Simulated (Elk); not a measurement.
## Fe3Ge: forms of DFT+U

Wanted: spin moments of Fe3Ge under several sizes and forms of the Hubbard term.

Method: PBE; all-electron APW+lo, Dirac cores, scalar-relativistic bands, in Elk 11.2.3 (patched build).

## (1) The starting structure

The structure is cubic, space group Fm-3m (No. 225). The conventional cell has a = 5.751 Å, b = 5.751 Å, c = 5.751 Å, α = 90.00°, β = 90.00°, γ = 90.00°. Fe has 8 Fe at 2.49 Å nearest. Nearest to Fe lie 4 Ge at 2.49 Å and 4 Fe at 2.49 Å. Ge has 8 Fe at 2.49 Å nearest. Farther neighbours are not listed.

The cell comes from a database of computed structures and need not be the stable phase.

## (2) No U

The run without a Hubbard term is the reference.

The last three numbers of an atom's line are a seed field in its sphere. It points against the wanted moment and shrinks by the factor reducebf each loop.

Contents of elk.in:

```
tasks
  0
  15

xctype
  20

rgkmax
  7.0

nempty
  14

swidth
  0.002

reducebf
  0.5

epsengy
  1e-05

maxscl
  100

lmaxi
  3

spinpol
  .true.

sppath
  './'

avec
  0.00000000000 5.43406891048 5.43406891048
  5.43406891048 0.00000000000 5.43406891048
  5.43406891048 5.43406891048 0.00000000000

atoms
  2
  'Fe.in'
  3
  0.5000000000 0.5000000000 0.5000000000   0.000000 0.000000 -0.084000
  0.2500000000 0.2500000000 0.2500000000   0.000000 0.000000 -0.084000
  0.7500000000 0.7500000000 0.7500000000   0.000000 0.000000 -0.084000
  'Ge.in'
  1
  0.0000000000 0.0000000000 0.0000000000   0.000000 0.000000 0.000000

ngridk
  8 8 8
```

Command:

```bash
> OMP_NUM_THREADS=4 elk
```

Numbers of over 12 decimals in the logs are rounded to 6 here.

What it wrote:

```text
Warning(gndstate): core states of species 2 leak from the muffin-tin :   0.5117113239E-03

--- INFO.OUT ---
┌─────────────────────────┐
│ Elk code version 11.2.3 │
└─────────────────────────┘

All units are atomic (Hartree, Bohr, etc.)

┌─────────────────────────────────────────────────┐
│ Ground-state run starting from atomic densities │
└─────────────────────────────────────────────────┘

Lattice vectors :
   0.000000000       5.434068910       5.434068910
   5.434068910       0.000000000       5.434068910
   5.434068910       5.434068910       0.000000000

Species : 1 (Fe)
 parameters loaded from : Fe.in
 name : iron
 nuclear charge    :   -26.00000000
 electronic charge :    26.00000000
 atomic mass :    101799.2075
 muffin-tin radius :    2.328020861
 number of radial points in muffin-tin :    993
 inner part over the whole radius :   0.9985641290E-02
 number on inner part of muffin-tin    :    700
 approximate nuclear radius :   0.7160107270E-04
 number of mesh points to nuclear radius :    332
 atomic positions (lattice), magnetic fields (Cartesian) :
  1 :   0.50000000  0.50000000  0.50000000    0.00000000  0.00000000 -0.08400000
  2 :   0.25000000  0.25000000  0.25000000    0.00000000  0.00000000 -0.08400000
  3 :  -0.25000000 -0.25000000 -0.25000000    0.00000000  0.00000000 -0.08400000

Species : 2 (Ge)
 parameters loaded from : Ge.in
 name : germanium
 nuclear charge    :   -32.00000000
 electronic charge :    32.00000000
 atomic mass :    132414.6196
 muffin-tin radius :    2.328020861
 number of radial points in muffin-tin :    993
 inner part over the whole radius :   0.9995523235E-02
 number on inner part of muffin-tin    :    702
 approximate nuclear radius :   0.7637961215E-04
 number of mesh points to nuclear radius :    341
 atomic positions (lattice), magnetic fields (Cartesian) :
  1 :   0.00000000  0.00000000  0.00000000    0.00000000  0.00000000  0.00000000

Total number of atoms per unit cell :    4
Total muffin-tin volume :    211.4020545
 ratio of muffin-tin to unit cell volume :   0.6587244500

Spin treatment :
 spin-polarised
 global magnetic field (Cartesian) :    0.000000000       0.000000000       0.000000000
 collinear magnetisation in z-direction

Number of Bravais lattice symmetries :   48
Number of crystal symmetries         :   48
Crystal has inversion symmetry
Real symmetric eigensolver will be used

k-point grid :      8     8     8
k-point offset :    0.000000000       0.000000000       0.000000000
k-point set is reduced with full crystal symmetry group
Total number of k-points :       29

Muffin-tin radius times maximum |G+k| :    7.000000000
 using average radius
Maximum |G+k| for APW functions       :    3.006845908
Maximum (1/2)|G+k|²                   :    4.520561157
Maximum |G| for potential and density :    12.00000000
Constant for pseudocharge density :    7
 order of it for each species :   14  14
 order of it for pair densities of each species (exact exchange by exxq0 0: 14) :   10  10
Radial integration step length :    1

G-vector grid sizes :     30    30    30
Number of G-vectors :     9377

Maximum angular momentum used for
 APW functions            :    8
 outer part of muffin-tin :    6
 inner part of muffin-tin :    3

Number of empty states         :     56
Total number of valence states :    176
Total number of core states    :     48

Third-order local-orbitals added for an l without core states : T
Total number of local-orbitals :     89

Exchange-correlation functional :     20     0     0
 Perdew-Burke-Ernzerhof, Phys. Rev. Lett. 77, 3865 (1996)
 gradient requirement :    1
 generalised gradient approximation (GGA)

Smearing type :    3
 Fermi-Dirac
Smearing width :   0.2000000000E-02
Effective electronic temperature (K) :    631.5500496

Mixing type :    3
 Broyden mixing, J. Phys. A: Math. Gen. 17, L317 (1984)

Kohn-Sham potential initialised from atomic data

┌──────────────────────────────┐
│ Self-consistent loop started │
└──────────────────────────────┘

┌─────────────────┐
│ Loop number : 1 │
└─────────────────┘

Energies :
 Fermi                       :     0.233003
 sum of occupied eigenvalues :     -3420.8112946891
 electron kinetic            :      6011.3538267328
 core electron kinetic       :      5435.4867043011
 Coulomb                     :     -11681.784495704
 Coulomb potential           :     -9102.4384413565
 nuclear-nuclear             :     -1017.5115352393
 electron-nuclear            :     -12263.783251728
 Hartree                     :      1599.5102912637
 Madelung                    :     -7130.5652750255
 xc potential                :     -329.36990779610
 xc effective B-field        :    -0.326865
 external B-field            :      0.000000
 exchange                    :     -242.44159636629
 correlation                 :     -5.227497
 electron entropic           :    -0.10640306432318E-02
 total energy                :     -5918.1008268141
 (external B-field energy excluded from total)

Density of states at Fermi energy :    78.94363082
 (states/Hartree/unit cell)

Estimated indirect band gap :   0.9527159269E-03
 from k-point 17 to k-point 16
Estimated direct band gap   :   0.5620485400E-02
 at k-point 4

Charges :
 core                        :    48.00000000
 valence                     :    62.00000000
 interstitial                :    4.394925395
 muffin-tins (core leakage)
  species : 1 (Fe)
   atom 1                    :    24.98160598     ( -0.2240555244E-06)
   atom 2                    :    25.15574915     ( -0.2240556913E-06)
   atom 3                    :    25.15574915     ( -0.2240556913E-06)
  species : 2 (Ge)
   atom 1                    :    30.31197032     (  0.5490769606E-03)
 total in muffin-tins        :    105.6050746
 total calculated charge     :    109.9987280
 total charge                :    110.0000000
 error                       :   0.1272047479E-02

Moments :
 interstitial                :  -0.1023916204
 muffin-tins
  species : 1 (Fe)
   atom 1                    :    2.518703876
   atom 2                    :    2.157414802
   atom 3                    :    2.157414802
  species : 2 (Ge)
   atom 1                    :  -0.7880844893E-01
 total in muffin-tins        :    6.754725031
 total moment                :    6.652333411

[... earlier loops left out ...]

┌──────────────────┐
│ Loop number : 29 │
└──────────────────┘

Energies :
 Fermi                       :     0.355902
 sum of occupied eigenvalues :     -3409.9130207865
 electron kinetic            :      6013.6267843437
 core electron kinetic       :      5435.5164184747
 Coulomb                     :     -11683.398615124
 Coulomb potential           :     -9101.7458274989
 nuclear-nuclear             :     -1017.5115352393
 electron-nuclear            :     -12267.639549683
 Hartree                     :      1601.7524697989
 Madelung                    :     -7132.5257013744
 xc potential                :     -321.53365776996
 xc effective B-field        :    -0.260320
 external B-field            :      0.000000
 exchange                    :     -242.50526931395
 correlation                 :     -5.229415
 electron entropic           :    -0.13760206862702E-02
 total energy                :     -5917.5078908160
 (external B-field energy excluded from total)

Density of states at Fermi energy :    107.7949859
 (states/Hartree/unit cell)

Estimated indirect band gap :   0.4009922260E-03
 from k-point 25 to k-point 11
Estimated direct band gap   :   0.2962150810E-02
 at k-point 7

Charges :
 core                        :    48.00000000
 valence                     :    62.00000000
 interstitial                :    4.339706301
 muffin-tins (core leakage)
  species : 1 (Fe)
   atom 1                    :    24.96399036     ( -0.2240554497E-06)
   atom 2                    :    25.07393789     ( -0.2240554124E-06)
   atom 3                    :    25.07393789     ( -0.2240554124E-06)
  species : 2 (Ge)
   atom 1                    :    30.54842756     (  0.5117113239E-03)
 total in muffin-tins        :    105.6602937
 total calculated charge     :    109.9987569
 total charge                :    110.0000000
 error                       :   0.1243050109E-02

Moments :
 interstitial                :  -0.1066760851
 muffin-tins
  species : 1 (Fe)
   atom 1                    :    2.572924900
   atom 2                    :    1.648785585
   atom 3                    :    1.648785585
  species : 2 (Ge)
   atom 1                    :  -0.7183663872E-01
 total in muffin-tins        :    5.798659432
 total moment                :    5.691983346

┌──────────────────────────────┐
│ Self-consistent loop stopped │
└──────────────────────────────┘

Warning : core states of species 2 leak from the muffin-tin :   0.5117113239E-03

Wrote STATE.OUT
```

The job ended after 6.5 min (4 threads of Arm Neoverse N1, shared host; peak memory 0.41 GiB).

Spin moment in the muffin-tin sphere by atom:

```
atom  spin moment in the muffin-tin sphere (μB)
 Fe1                                       2.57
 Fe2                                       1.65
 Fe3                                       1.65
 Ge4                                      -0.07
```

This step gave:

```yaml
density_of_states_at_the_fermi_level: 3.961 states/eV/cell
moment_between_the_spheres: -0.1067 μB
magnetization: 5.692 μB
final_state: ferromagnetic
```

After 29 cycles the largest moment stands at 2.57 μB.

## (3) U = 4.50 eV, J = 0.90 eV on Fe d (fully localised)

Fully localised double counting pushes orbitals towards full or empty, which suits localised shells.

elk.in: that of step 2 with these lines changed.

```diff
@@ -52 +52,5 @@
   8 8 8
+
+dft+u
+  1 1
+  1 2 0.165372 0.033074
```

Command:

```bash
> OMP_NUM_THREADS=4 elk
```

What it wrote:

```text
┌─────────────────────────┐
│ Elk code version 11.2.3 │
└─────────────────────────┘

All units are atomic (Hartree, Bohr, etc.)

┌─────────────────────────────────────────────────┐
│ Ground-state run starting from atomic densities │
└─────────────────────────────────────────────────┘

Lattice vectors :
   0.000000000       5.434068910       5.434068910
   5.434068910       0.000000000       5.434068910
   5.434068910       5.434068910       0.000000000

Species : 1 (Fe)
 muffin-tin radius :    2.328020861
 atomic positions (lattice), magnetic fields (Cartesian) :
  1 :   0.50000000  0.50000000  0.50000000    0.00000000  0.00000000 -0.08400000
  2 :   0.25000000  0.25000000  0.25000000    0.00000000  0.00000000 -0.08400000
  3 :  -0.25000000 -0.25000000 -0.25000000    0.00000000  0.00000000 -0.08400000

Species : 2 (Ge)
 muffin-tin radius :    2.328020861
 atomic positions (lattice), magnetic fields (Cartesian) :
  1 :   0.00000000  0.00000000  0.00000000    0.00000000  0.00000000  0.00000000

Total number of atoms per unit cell :    4
Total muffin-tin volume :    211.4020545
 ratio of muffin-tin to unit cell volume :   0.6587244500

Spin treatment :
 spin-polarised
 global magnetic field (Cartesian) :    0.000000000       0.000000000       0.000000000
 collinear magnetisation in z-direction

Number of Bravais lattice symmetries :   48
Number of crystal symmetries         :   48
Crystal has inversion symmetry
Real symmetric eigensolver will be used

k-point grid :      8     8     8
k-point offset :    0.000000000       0.000000000       0.000000000
k-point set is reduced with full crystal symmetry group
Total number of k-points :       29

Muffin-tin radius times maximum |G+k| :    7.000000000
 using average radius
Maximum |G+k| for APW functions       :    3.006845908
Maximum (1/2)|G+k|²                   :    4.520561157
Maximum |G| for potential and density :    12.00000000
Constant for pseudocharge density :    7
 order of it for each species :   14  14
 order of it for pair densities of each species (exact exchange by exxq0 0: 14) :   10  10
Radial integration step length :    1

G-vector grid sizes :     30    30    30
Number of G-vectors :     9377

Maximum angular momentum used for
 APW functions            :    8
 outer part of muffin-tin :    6

Number of empty states         :     56
Total number of valence states :    176
Total number of core states    :     48

Third-order local-orbitals added for an l without core states : T
Total number of local-orbitals :     89

Exchange-correlation functional :     20     0     0
 Perdew-Burke-Ernzerhof, Phys. Rev. Lett. 77, 3865 (1996)
 gradient requirement :    1
 generalised gradient approximation (GGA)

DFT+U calculation
 fully localised limit (FLL)
 see Phys. Rev. B 52, R5467 (1995)
 species : 1 (Fe), l = 2, U =   0.16537200, J =   0.03307400

Smearing type :    3
 Fermi-Dirac
Smearing width :   0.2000000000E-02
Effective electronic temperature (K) :    631.5500496

Mixing type :    3
 Broyden mixing, J. Phys. A: Math. Gen. 17, L317 (1984)

Kohn-Sham potential initialised from atomic data

┌──────────────────────────────┐
│ Self-consistent loop started │
└──────────────────────────────┘

[... earlier loops left out ...]

┌──────────────────┐
│ Loop number : 82 │
└──────────────────┘

[key lines of the parts left out:]
total energy                :     -5917.1839491501
```

Run time: 26 min. Hardware: 4 threads; peak memory 0.4 GiB.

The run was cut off at its time limit.

It was cut off while still iterating. More time helps where the residual falls; where it has stalled, the mixing must change.

After 81 loops the RMS change of the potential stands at 2e-04 Ha, and it does not fall steadily.

## (4) U = 6.75 eV, J = 0.90 eV on Fe d (fully localised)

The same form with other values shows how far the result hangs on them.

elk.in: that of step 3 with these lines changed.

```diff
@@ -55,2 +55,2 @@
   1 1
-  1 2 0.165372 0.033074
+  1 2 0.248058 0.033074
```

Command:

```bash
> OMP_NUM_THREADS=4 elk
```

What it wrote:

```text
┌─────────────────────────┐
│ Elk code version 11.2.3 │
└─────────────────────────┘

All units are atomic (Hartree, Bohr, etc.)

┌─────────────────────────────────────────────────┐
│ Ground-state run starting from atomic densities │
└─────────────────────────────────────────────────┘

Lattice vectors :
   0.000000000       5.434068910       5.434068910
   5.434068910       0.000000000       5.434068910
   5.434068910       5.434068910       0.000000000

Species : 1 (Fe)
 muffin-tin radius :    2.328020861
[...]
gradient requirement :    1
 generalised gradient approximation (GGA)

DFT+U calculation
 fully localised limit (FLL)
 see Phys. Rev. B 52, R5467 (1995)
 species : 1 (Fe), l = 2, U =   0.24805800, J =   0.03307400

Smearing type :    3
 Fermi-Dirac
Smearing width :   0.2000000000E-02
Effective electronic temperature (K) :    631.5500496

Mixing type :    3
 Broyden mixing, J. Phys. A: Math. Gen. 17, L317 (1984)

Kohn-Sham potential initialised from atomic data

┌──────────────────────────────┐
│ Self-consistent loop started │
└──────────────────────────────┘

[... earlier loops left out ...]

┌──────────────────┐
│ Loop number : 78 │
└──────────────────┘

[key lines of the parts left out:]
total energy                :     -5917.0111664171
```

Elapsed: 24 min, on 4 threads; peak memory 0.41 GiB.

The run was cut off at its time limit.

It was cut off while still iterating. More time helps where the residual falls; where it has stalled, the mixing must change.

After 77 loops the RMS change of the potential stands at 9e-05 Ha, and it does not fall steadily.

[end of part 1 of 2]

[Logs and program files are shortened in this print: banners, set-up blocks, solver, clock and traceback lines can be left out without a mark of their own.]

[Logs are printed without paths, hosts, clocks, repeated set-up lines and the standing remarks that a program may print on its own settings, such as how far it seeks lower states.]

[Hosts, paths, dates, database ids (printed as entryN), source tags and the programs' standing remarks are cut or masked in the printed files.]

[Where a cell is said to come from a database of computed structures, the database is the Materials Project.]
